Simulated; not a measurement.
**As2O3 (layers cut from the bulk crystal): band gap by G0W0 on PBE**

How far does one-shot GW move the PBE gap of As2O3 (layers cut from the bulk crystal)?

Calculated with an electronic-structure code; PBE, then G0W0 on it, plane waves, PAW.

### 1. Set-up

The cell holds 10 atoms: 4 As and 6 O. Cell: a = 8.659 Å, b = 4.534 Å, c = 26.400 Å, α = 90.0°, β = 90.0°, γ = 90.0°. It derives from As2O3. Vacuum lies along c.

The structure was relaxed with PBE-D3(BJ). The runs that relaxed it are not among those shown. The Coulomb interaction is cut off across the vacuum.

### 2. Bands along the symmetry lines

Levels along a band path, at the cheap level, show where the edges lie and whether the meshes to come will hold them.

This step: DFT, PBE, plane waves, PAW; PAW set soft_1.

Input file input.yaml:

```yaml
crystal:
  lattice:
    - [8.6588920235, 0.0, 0.0]
    - [0.0, 4.533718059, 0.0]
    - [0.0, 0.0, 26.4]
  atoms:
    - { symbol: As, position: [0.376900901, 0.3896204861, 0.4692632391] }
    - { symbol: O, position: [1.0079575787, 0.1956647262, 0.4719680831] }
    - { symbol: O, position: [0.5085767173, 0.6955121836, 0.4720436239] }
    - { symbol: O, position: [0.2187790105, 0.5841297016, 0.4997509799] }
    - { symbol: As, position: [0.8763554928, 0.8896309025, 0.4694412533] }
    - { symbol: As, position: [0.0611713772, 0.3896309025, 0.5305587467] }
    - { symbol: O, position: [0.7187478595, 0.0841297016, 0.5002490201] }
    - { symbol: O, position: [0.4289501527, 0.1955121836, 0.5279563761] }
    - { symbol: O, position: [0.9295692913, 0.6956647262, 0.5280319169] }
    - { symbol: As, position: [0.560625969, 0.8896204861, 0.5307367609] }
  periodic: [true, true, false]
kpoints:
  mp_grid: { grid: [2, 4, 1] }
  band_path:
    path: [[0, 0, 0], [0.5, 0, 0], [0.5, 0.5, 0], [0, 0.5, 0], [0, 0, 0]]
    npoints: 10
hamiltonian:
  xc: pbe
  pseudopotentials: { kind: paw, paw: { folder: soft_1 } }
scf:
  occupations: { method: fermi_dirac, width: 0.02 }
  n_extra_bands: 7
output:
  eigenvalues: true
  write_density: true
  write_potential: true
  elf: true
  volumetric_format: npy
```

Run with:

```sh
$ dft run input.yaml --threads 4 --pin off --max-ram 17510MiB --backend cpu --events-out ev --progress --plain --runs-dir out
```

Numbers of over 12 decimals in the logs are rounded to 6 here.

The log of the run:

```text
scf.n_extra_bands = 7 over 48 filled bands (N_el = 96.0): the run solves 55 bands
Engine: dft, x86_64-unknown-linux-gnu
Pseudopotentials: kind: paw
Pseudopotential: As, paw, valence charge 15, recommended cutoff 420 eV (normal), soft_1/As.paw
Pseudopotential: O, paw, valence charge 6, recommended cutoff 420 eV (normal), soft_1/O.paw
Functional definition: PBE
  parameter kappa = 0.804
  parameter beta = 0.066725
  exchange = pbe_x(kappa = kappa, mu = beta*pi^2/3)
  correlation = pbe_c(beta = beta)
Crystal: 10 atoms, lattice volume = 1036.384 Å³
Basis set: ecut = 420 eV, 20291 PW (Γ)
Bands: 55, of which v1, the nominal top of the filled ones, is band 48 counted from 1 (47 counted from 0)
Symmetry: 2 space group operations
Space group: P21 (ITA 4), of the structure as read, at distance tolerance 1.0e-4 Å
k-points: 6 of 8 (time reversal used)
Non-local potential: As, projectors of the file, l = 0: 2, l = 1: 2, l = 2: 3, l = 3: 1
Non-local potential: O, projectors of the file, l = 0: 2, l = 1: 2, l = 2: 1
PAW form: soft (Blöchl's): semilocal exchange-correlation on the pseudo side does not see the compensation charge
PAW one-centre angular grid: As, 590 points (default); XC on 64 Gauss nodes
PAW one-centre angular grid: O, 110 points (default); XC on 64 Gauss nodes
Initial density: superposition of atomic densities (neutral atoms: chi_scale 0, normalization atom)
Initial wavefunctions: pseudopotential atomic-orbital guess
Functional: x = pbe(κ = 0.804, μ = 0.219515), c = pbe(β = 0.066725)
SCF iter   1: F=—  HF=-22835.738271 eV  |F-HF|=—  |Δ(HF+E_count)|=         —  Δρ=5.82e-2  dr2=3.54e1  ethr=3.10e-3  ⟨swp⟩=9.5  Hψ=1383  notcnv=0
preconditioner: auto → Resta (q_TF=auto, 1.835 Å⁻¹)  ε∞=1.5  [insulator: Δε(μ)=5.092 eV  Ē_g=10.321 eV  σ=0.020 eV  W_gap=1.00  n_scr=120 (ndim 8)  ℏωp=7.7 eV  f_vac=0.798  D(μ)=0.00/eV (n_scr^D=0)  ε∞_Penn≈1.5  vacuum switching on, ρ_ref=7.7e-3 e/Å³]
SCF iter   2: F=—  HF=-22828.568759 eV  |F-HF|=—  |Δ(HF+E_count)|=    7.17e0  Δρ=3.83e-2  dr2=9.30e0  ethr=3.10e-3  ⟨swp⟩=4.0  Hψ=766  notcnv=0  defer=7
SCF iter   3: F=—  HF=-22826.405066 eV  |F-HF|=—  |Δ(HF+E_count)|=    2.16e0  Δρ=9.16e-3  dr2=5.00e-1  ethr=3.10e-3  ⟨swp⟩=3.5  Hψ=632  notcnv=0  defer=7
SCF iter   4: F=—  HF=-22826.356208 eV  |F-HF|=—  |Δ(HF+E_count)|=   4.89e-2  Δρ=3.72e-3  dr2=1.35e-1  ethr=5.21e-4  ⟨swp⟩=3.3  Hψ=637  notcnv=0  defer=7
SCF iter   5: F=—  HF=-22826.332656 eV  |F-HF|=—  |Δ(HF+E_count)|=   2.36e-2  Δρ=1.61e-3  dr2=2.53e-2  ethr=1.41e-4  ⟨swp⟩=3.0  Hψ=553  notcnv=0  defer=7
SCF iter   6: F=—  HF=-22826.327298 eV  |F-HF|=—  |Δ(HF+E_count)|=   5.36e-3  Δρ=3.23e-4  dr2=5.67e-4  ethr=2.63e-5  ⟨swp⟩=2.5  Hψ=528  notcnv=0  defer=7
SCF iter   7: F=—  HF=-22826.327532 eV  |F-HF|=—  |Δ(HF+E_count)|=   2.34e-4  Δρ=1.32e-4  dr2=1.99e-4  ethr=5.91e-7  ⟨swp⟩=3.3  Hψ=634  notcnv=0  defer=7
SCF iter   8: F=—  HF=-22826.327495 eV  |F-HF|=—  |Δ(HF+E_count)|=   3.72e-5  Δρ=2.28e-5  dr2=5.97e-6  ethr=2.07e-7  ⟨swp⟩=2.3  Hψ=472  notcnv=0  defer=7
SCF iter   9: F=—  HF=-22826.327499 eV  |F-HF|=—  |Δ(HF+E_count)|=   3.97e-6  Δρ=1.05e-5  dr2=1.03e-6  ethr=6.22e-9  ⟨swp⟩=3.2  Hψ=652  notcnv=0  defer=7
SCF iter  10: F=—  HF=-22826.327499 eV  |F-HF|=—  |Δ(HF+E_count)|=   1.39e-7  Δρ=4.71e-6  dr2=1.93e-7  ethr=1.08e-9  ⟨swp⟩=2.3  Hψ=486  notcnv=0  defer=7
SCF iter  11: F=-22826.327499 eV  HF=-22826.327499 eV  |F-HF|=1.22e-9  |Δ(HF+E_count)|=   1.89e-8  Δρ=1.07e-6  dr2=8.21e-9  ethr=1.04e-10  ⟨swp⟩=15.8  Hψ=1291  notcnv=0
SCF 1 converged in 11 iterations: F = -22826.327499 eV  dr2 = 8.21e-9
  greatest PAW one-centre occupation: 1.000 electrons in one spin orbital (limit 2), on the As atom at site 5 (counted from 0), in its partial waves of l = 2
NSCF: frozen V_eff on 41 k-points
WARN: The output density's exchange-correlation potential varies sharply where the density is thin. Do not read a vacuum level from v_tot or v_xc, or from such a field of the output density. On a cell that repeats whose density bears no net charge and no dipole along the vacuum's axis use v_es (v_loc + v_h of the components); under efield.dipole_correction with no amplitude use v_es + v_field, which holds any externa [...]
SCF converged after 11 iterations
Free energy (F): -22826.327499 eV
Harris-Foulkes:  -22826.327499 eV  (|F-HF|=1.22e-9)
Internal energy: -22826.327499 eV  (E = F + TS)
E sigma→0 (E₀):  -22826.327499 eV
Fermi energy:    -4.048625 eV
--- Per-component energies (eV) ---
  E_band       = -2396.297748
  E_kinetic    = 1391.283574
  E_local      = -131266.471240  (includes V_loc(G=0)·N_el)
  E_nonlocal   = -1250.173239
  E_hartree    = 65139.629951
  E_xc         = -705.142817
  E_vxc        = -834.726722  (∫ρ·V_xc dr)
  E_paw        = -9033.731892  (= ΣΔE_a)
  E_vpaw       = -715.477423  (= ΣTr[D̂ρ^β])
  E_aug_tail   = 0.004533  (compensation charges beyond the density's cutoff)
  E_ewald      = 52898.273632
  E_smearing   = -0.000000  (= −TS)
  E_closure    = -0.000000  (closes the sum)
  Σ components = -22826.327499   (vs F -22826.327499, Δ=0.00e0)
--- Band table (eV; the first three rows and the last of 6) ---
  k-point 0: bands = [... 44 lower, -7.2892, -7.0968, -6.7519, -6.0627, -2.0344, -1.7542 (-1.7542°), -1.6617 (-1.6616°), -1.4301 (-1.4301°), ... 3 higher]
  k-point 1: bands = [... 44 lower, -7.3170, -6.9878, -6.9864, -6.3825, -1.7907, -1.5965, -1.5167 (-1.5167°), -1.3956 (-1.3956°), ... 3 higher]
  k-point 2: bands = [... 44 lower, -7.2416, -7.2416, -6.8474, -6.8474, -1.6963, -1.6963, -1.1910, -1.1910, ... 3 higher]
  k-point 5: bands = [... 44 lower, -7.3769, -7.3769, -6.7789, -6.7789, -1.4915, -1.4915, -1.1917, -1.1917, ... 3 higher]
  ° read free of the cell's end (the report's vacuum.weakly_bound_levels)
```

It took 18 s on 4 threads of Intel Xeon 6975P-C (Granite Rapids), shared host; peak memory 2.5 GiB; 69 s of CPU time.

The column dr2 measures how far the density is from self-consistency, as an energy; F and HF (Harris–Foulkes) agree once it is small.

Numbers from this step:

| Quantity | Value |
| --- | --- |
| filled bands | 48 |
| gap | 4.028 eV |
| valence top at | Γ |
| conduction bottom at | Γ |
| least direct gap | 4.028 eV |
| cell height | 26.40 Å |
| thickness between outer atoms | 1.623 Å |
| ionisation potential (top face) | 6.063 eV |
| electron affinity (top face) | 2.034 eV |

The gap is direct, at Γ.

Electronic bands along the path, in eV, zero at the top of the highest nominally filled band:

```tsv
point	band 45	band 46	band 47	band 48	band 49	band 50	band 51	band 52
Γ	-1.23	-1.03	-0.69	0.00	4.03	4.31	4.40	4.63
halfway	-1.14	-1.09	-0.54	-0.08	4.05	4.25	4.44	4.60
X	-1.13	-1.12	-0.28	-0.28	4.14	4.14	4.52	4.52
halfway	-1.11	-1.11	-0.52	-0.52	4.36	4.36	4.70	4.71
S	-1.31	-1.31	-0.72	-0.72	4.57	4.57	4.87	4.87
halfway	-1.26	-1.26	-0.74	-0.74	4.46	4.46	4.87	4.87
Y	-1.18	-1.18	-0.78	-0.78	4.37	4.37	4.87	4.87
halfway	-1.25	-0.93	-0.92	-0.32	4.27	4.47	4.55	4.67
Γ	-1.23	-1.03	-0.69	0.00	4.03	4.31	4.40	4.63
```

Electrostatic potential energy in the ca plane at fractional y = 0.196, with atoms of O within 0.2 Å of it. With pseudopotentials it is smooth inside the atoms' cores, unlike the true potential.

Ten even steps from '0' (-19 eV) to '9' (0 eV), each cell a mean:
```
99999999999999999999600056567899999999999999
99999999999999999999853578788999999999999999
99999999999999999999877888999999999999999999
99999999999999999999887889999999999999999999
99999999999999999999888768999999999999999999
99999999999999999999998203899999999999999999
99999999999999999999998101899999999999999999
99999999999999999999999635899999999999999999
99999999999999999999999988888999999999999999
99999999999999999999999988778999999999999999
99999999999999999999988887678999999999999999
99999999999999999998876761017999999999999999
99999999999999999998632420004999999999999999
99999999999999999998400120005999999999999999
99999999999999999998400153249999999999999999
99999999999999999998632468899999999999999999
99999999999999999999876678999999999999999999
99999999999999999999988888899999999999999999
99999999999999999999999887778999999999999999
99999999999999999999999875457899999999999999
99999999999999999999975652015899999999999999
99999999999999999999700031004899999999999999
99999999999999999999300023126899999999999999
```
Columns run along c (16.0 Å, from fractional 0.17 to 0.77 of the cell; values clipped at the 3rd and 97th percentile), rows up along a (8.7 Å). Atoms in or near the plane, at fractional coordinates: O at (0.47, 0.01), O at (0.53, 0.43).

ELF in the ca plane at fractional y = 0.196, with atoms of O within 0.2 Å of it. It is the smooth field of the valence electrons, not physical close to the nuclei.

Ten even steps from '0' (0.00) to '9' (0.96), each cell a mean:
```
00000000000000147877633578763100000000000000
00000000000000014776411233320000000000000000
00000000000000001332100000000000000000000000
00000000000000000111221000000000000000000000
00000000000000000125676310000000000000000000
00000000000000000268888520000000000000000000
00000000000000001478887410000000000000000000
00000000000000001478875200000000000000000000
00000000000000000134431000000000000000000000
00000000000000000000011110000000000000000000
00000000000000111100246531000000000000000000
00000000000024566422578873100000000000000000
00000000000257899754674786200000000000000000
00000000001479999864676886300000000000000000
00000000001479999864478885200000000000000000
00000000001468999863245642000000000000000000
00000000000135788742101100000000000000000000
00000000000001122210000000000000000000000000
00000000000000000000012466542100000000000000
00000000000000002332125899986310000000000000
00000000000000136886436899998520000000000000
00000000000000258887645899998520000000000000
00000000000000258746745799986310000000000000
```
Columns run along c (16.0 Å, from fractional 0.23 to 0.83 of the cell), rows up along a (8.7 Å). Atoms in or near the plane, at fractional coordinates: O at (0.47, 0.01), O at (0.53, 0.43).

### 3. One-shot GW

G0W0 replaces the xc potential by the self-energy, built once from these orbitals. Only a window of levels is corrected, while the sums run over the empty bands that the input names. This step takes PAW set soft_1 files.

This step: G0W0 on PBE, plane waves, PAW; PAW set soft_1.

input.yaml, as its differences from that of step 2:

```diff
@@ -19,5 +19,2 @@
   mp_grid: { grid: [2, 4, 1] }
-  band_path:
-    path: [[0, 0, 0], [0.5, 0, 0], [0.5, 0.5, 0], [0, 0.5, 0], [0, 0, 0]]
-    npoints: 10
 hamiltonian:
@@ -26,9 +23,9 @@
 scf:
-  occupations: { method: fermi_dirac, width: 0.02 }
-  n_extra_bands: 7
-output:
-  eigenvalues: true
-  write_density: true
-  write_potential: true
-  elf: true
-  volumetric_format: npy
+  occupations: { method: fixed }
+  convergence: { dr2_threshold: 1.0e-10 }
+gw:
+  n_empty_bands: 832
+  ecut_chi: 50.0
+  qp_bands: [v3, c3]
+  qp_kpoints: band_edges
+  screening: { model: contour_deformation }
```

The log of the run:

```text
[...]
Crystal: 10 atoms, lattice volume = 1036.384 Å³
Basis set: ecut = 420 eV, 20291 PW (Γ)
Bands: 58, of which v1, the nominal top of the filled ones, is band 48 counted from 1 (47 counted from 0)
Symmetry: 2 space group operations
[...]
k-points: 6 of 8 (time reversal used)
[...]
SCF iter   1: F=—  HF=-22835.739137 eV  |F-HF|=—  |Δ(HF+E_count)|=         —  Δρ=5.82e-2  dr2=3.53e1  ethr=3.10e-3  ⟨swp⟩=5.8  Hψ=1227  notcnv=0  defer=35
[...]
SCF iter  14: F=-22826.327499 eV  HF=-22826.327499 eV  |F-HF|=1.53e-10  |Δ(HF+E_count)|=  1.53e-10  Δρ=6.59e-8  dr2=3.99e-11  ethr=1.00e-12  ⟨swp⟩=3.0  Hψ=946  notcnv=0
SCF 1 converged in 14 iterations: F = -22826.327499 eV  dr2 = 3.99e-11
[...]
NSCF: frozen V_eff on 6 k-points
G₀W₀ screening: q 1/6
[... further progress lines ...]
SCF converged after 14 iterations
Free energy (F): -22826.327499 eV
[...]
Internal energy: -22826.327499 eV  (E = F + TS)
E sigma→0 (E₀):  -22826.327499 eV
Fermi energy:    -6.062740 eV
[...]
--- Band table (eV; the first three rows and the last of 6) ---
  k-point 0: bands = [... 44 lower, -7.2892, -7.0968, -6.7519, -6.0627, -2.0344, -1.7542 (-1.7542°), -1.6617 (-1.6616°), -1.4301 (-1.4301°), ... 6 higher]
  k-point 1: bands = [... 44 lower, -7.3170, -6.9878, -6.9864, -6.3825, -1.7907, -1.5966, -1.5167 (-1.5167°), -1.3956 (-1.3956°), ... 6 higher]
  k-point 2: bands = [... 44 lower, -7.2416, -7.2416, -6.8475, -6.8475, -1.6963, -1.6963, -1.1910, -1.1910, ... 6 higher]
  k-point 5: bands = [... 44 lower, -7.3769, -7.3769, -6.7790, -6.7790, -1.4916, -1.4916, -1.1917, -1.1917, ... 6 higher]
  ° read free of the cell's end (the report's vacuum.weakly_bound_levels)
--- G₀W₀: contour deformation, 5 samples at zero and on the imaginary axis and 1 off it, 8 q-points, 832 empty bands' worth ---
  eigenvalues of the whole cell's RPA ε∞ on this k-mesh (on a slab, of 1 + 4πα/V) = 1.1114, 1.4192, 1.4483; static W/v taken at q = 0 is 0.798016
  gw.qp_kpoints: band_edges: 5 of 6 stored k-points solved, in 1 pass; an edge of the gap read off the rows below is read off those points alone
    valence top: of the k-points left out ik 5 came nearest to being solved in a further pass, in band 48 (counted from 1, as in the quasiparticle table): it holds the edge there only if its correction is more favourable than any solved in that band by at least 0.716 eV; those differ by 0.127 eV
    conduction bottom: of the k-points left out ik 5 came nearest to being solved in a further pass, in band 50 (counted from 1, as in the quasiparticle table): it holds the edge there only if its correction is more favourable than any solved in that band by at least 0.406 eV; those differ by 0.131 eV
    ik  band        ε_KS         Σx   Σc(E_QP)       V_xc       Z   E_QP_lin       E_QP  E_QP is
     0    46     -7.0968   -24.0309     3.8510   -18.9993  0.7667    -8.3033    -8.2773  root
     0    47     -6.7519   -21.6733     2.6109   -17.9363  0.7878    -7.8977    -7.8781  root
     0    48     -6.0627   -22.4452     2.6412   -18.7769  0.7893    -7.1044    -7.0898  root
     0    49     -2.0344    -9.1571    -2.8790   -13.7039  0.8231    -0.3274    -0.3666  root
     0    50     -1.7542    -7.3711    -2.5938   -11.4956  0.8417    -0.1922    -0.2236  root
     0    51     -1.6617    -9.3382    -2.9815   -14.0447  0.8175     0.1077     0.0633  root
     1    46     -6.9878   -21.8955     2.8116   -17.9274  0.7832    -8.1662    -8.1442  root
     1    47     -6.9864   -24.0253     3.7072   -19.1699  0.7694    -8.1583    -8.1347  root
     1    48     -6.3825   -22.3614     2.7780   -18.5023  0.7859    -7.4812    -7.4636  root
     1    49     -1.7907    -9.3496    -2.8441   -13.8716  0.8207    -0.0716    -0.1128  root
     1    50     -1.5966    -7.6562    -2.6033   -11.7941  0.8380    -0.0296    -0.0620  root
     1    51     -1.5167    -9.1254    -2.9638   -13.8028  0.8213     0.2410     0.1968  root
     2    46     -7.2416   -22.7153     3.2880   -18.2411  0.7756    -8.4526    -8.4278  root
     2    47     -6.8475   -22.7772     3.1859   -18.4373  0.7775    -8.0244    -8.0015  root
     2    48     -6.8475   -22.7772     3.1859   -18.4373  0.7775    -8.0244    -8.0015  root
     2    49     -1.6963    -9.1957    -2.8726   -13.7296  0.8248     0.0040    -0.0350  root
     2    50     -1.6963    -9.1957    -2.8726   -13.7296  0.8248     0.0040    -0.0350  root
     2    51     -1.1910    -8.2260    -2.8609   -12.6997  0.8282     0.4605     0.4218  root
     3    46     -7.1870   -24.1617     3.8246   -19.1732  0.7684    -8.3755    -8.3508  root
     3    47     -6.3477   -22.2554     2.6975   -18.4867  0.7875    -7.4358    -7.4189  root
     3    48     -6.3451   -22.2552     2.6961   -18.4881  0.7875    -7.4329    -7.4160  root
     3    49     -1.9248    -8.5096    -2.8600   -13.0041  0.8290    -0.2530    -0.2904  root
     3    50     -1.9209    -8.5101    -2.8582   -13.0021  0.8290    -0.2498    -0.2872  root
     3    51     -1.5447    -9.2144    -2.7308   -13.6118  0.8206     0.1626     0.1219  root
     4    46     -7.1741   -24.1686     3.7423   -19.2866  0.7694    -8.3369    -8.3138  root
     4    47     -6.5854   -22.4346     2.8996   -18.4244  0.7833    -7.7155    -7.6960  root
     4    48     -6.5845   -22.4290     2.8967   -18.4217  0.7833    -7.7145    -7.6950  root
     4    49     -1.7076    -8.7056    -2.7718   -13.0989  0.8266    -0.0484    -0.0861  root
     4    50     -1.7023    -8.7086    -2.7718   -13.1018  0.8266    -0.0432    -0.0809  root
     4    51     -1.3598    -9.2524    -2.7890   -13.7302  0.8197     0.3726     0.3289  root
```

The job ended after 7.1 min (4 threads; peak memory 11 GiB).

This step gave:

| Item | Value |
| --- | --- |
| bands summed | 880 |
| plane waves in the screening matrix | 843 |
| q-points in the mesh | 8 |
| G0W0 gap on the mesh | 6.723 eV |
| k of the valence top | 0, 0, 0 |
| k of the conduction bottom | 0, 0, 0 |
| starting gap on the mesh | 4.028 eV |
| Z at the valence top | 0.7893 |
| Z at the conduction bottom | 0.8231 |
| least direct G0W0 gap on the computed points | 6.723 eV |

The gap on the mesh goes from 4.03 eV to 6.72 eV, a correction of +2.69 eV. Between the two edge states, bare exchange in place of the xc potential would open the gap by 8.22 eV, and correlation takes back 5.52 eV.

Limits: finite bands, cutoff and mesh; coarse mesh for a sheet; no spin-orbit coupling. v1 is the top filled band, c1 the lowest empty one. Levels before and after the correction, in eV, zero at the valence-band top of each column:

```tsv
	conduction bottom	valence top
Kohn-Sham	4.03	0.00
G0W0	6.72	0.00
```

```tsv
	level	occupation	energy (eV)
Kohn-Sham	Γ v3	2	-1.034
Kohn-Sham	Γ v2	2	-0.689
Kohn-Sham	Γ v1	2	0.000
Kohn-Sham	Γ c1	0	4.028
Kohn-Sham	Γ c2	0	4.308
Kohn-Sham	Γ c3	0	4.401
G0W0	Γ v3	2	-1.188
G0W0	Γ v2	2	-0.788
G0W0	Γ v1	2	0.000
G0W0	Γ c1	0	6.723
G0W0	Γ c2	0	6.866
G0W0	Γ c3	0	7.153
```

How the two edges are built up, in eV (the quasiparticle level is the starting level plus Σx plus Σc less Vxc):

```tsv
run	edge	start	Σx	Σc	Vxc	Z	QP
G0W0	valence top	-6.06	-22.45	2.64	-18.78	0.79	-7.09
G0W0	conduction bottom	-2.03	-9.16	-2.88	-13.70	0.82	-0.37
```

(Part 1 of 2 ends here.)

[Paths, hosts, dates, memory and timing lines, banners, echoed tables and standing remarks are left out of the program output.]

[Logs are printed without paths, hosts, clocks, repeated set-up lines and the standing remarks that a program may print on its own settings, such as how far it seeks lower states.]

[Runs of the session that timed out or met a known fault of the program may be left out.]

[Cells called generated may have been cut or substituted from an entry of the Crystallography Open Database or the Materials Project.]

[Hosts, paths, dates, database ids (printed as entryN), source tags and the programs' standing remarks are cut or masked in the printed files.]
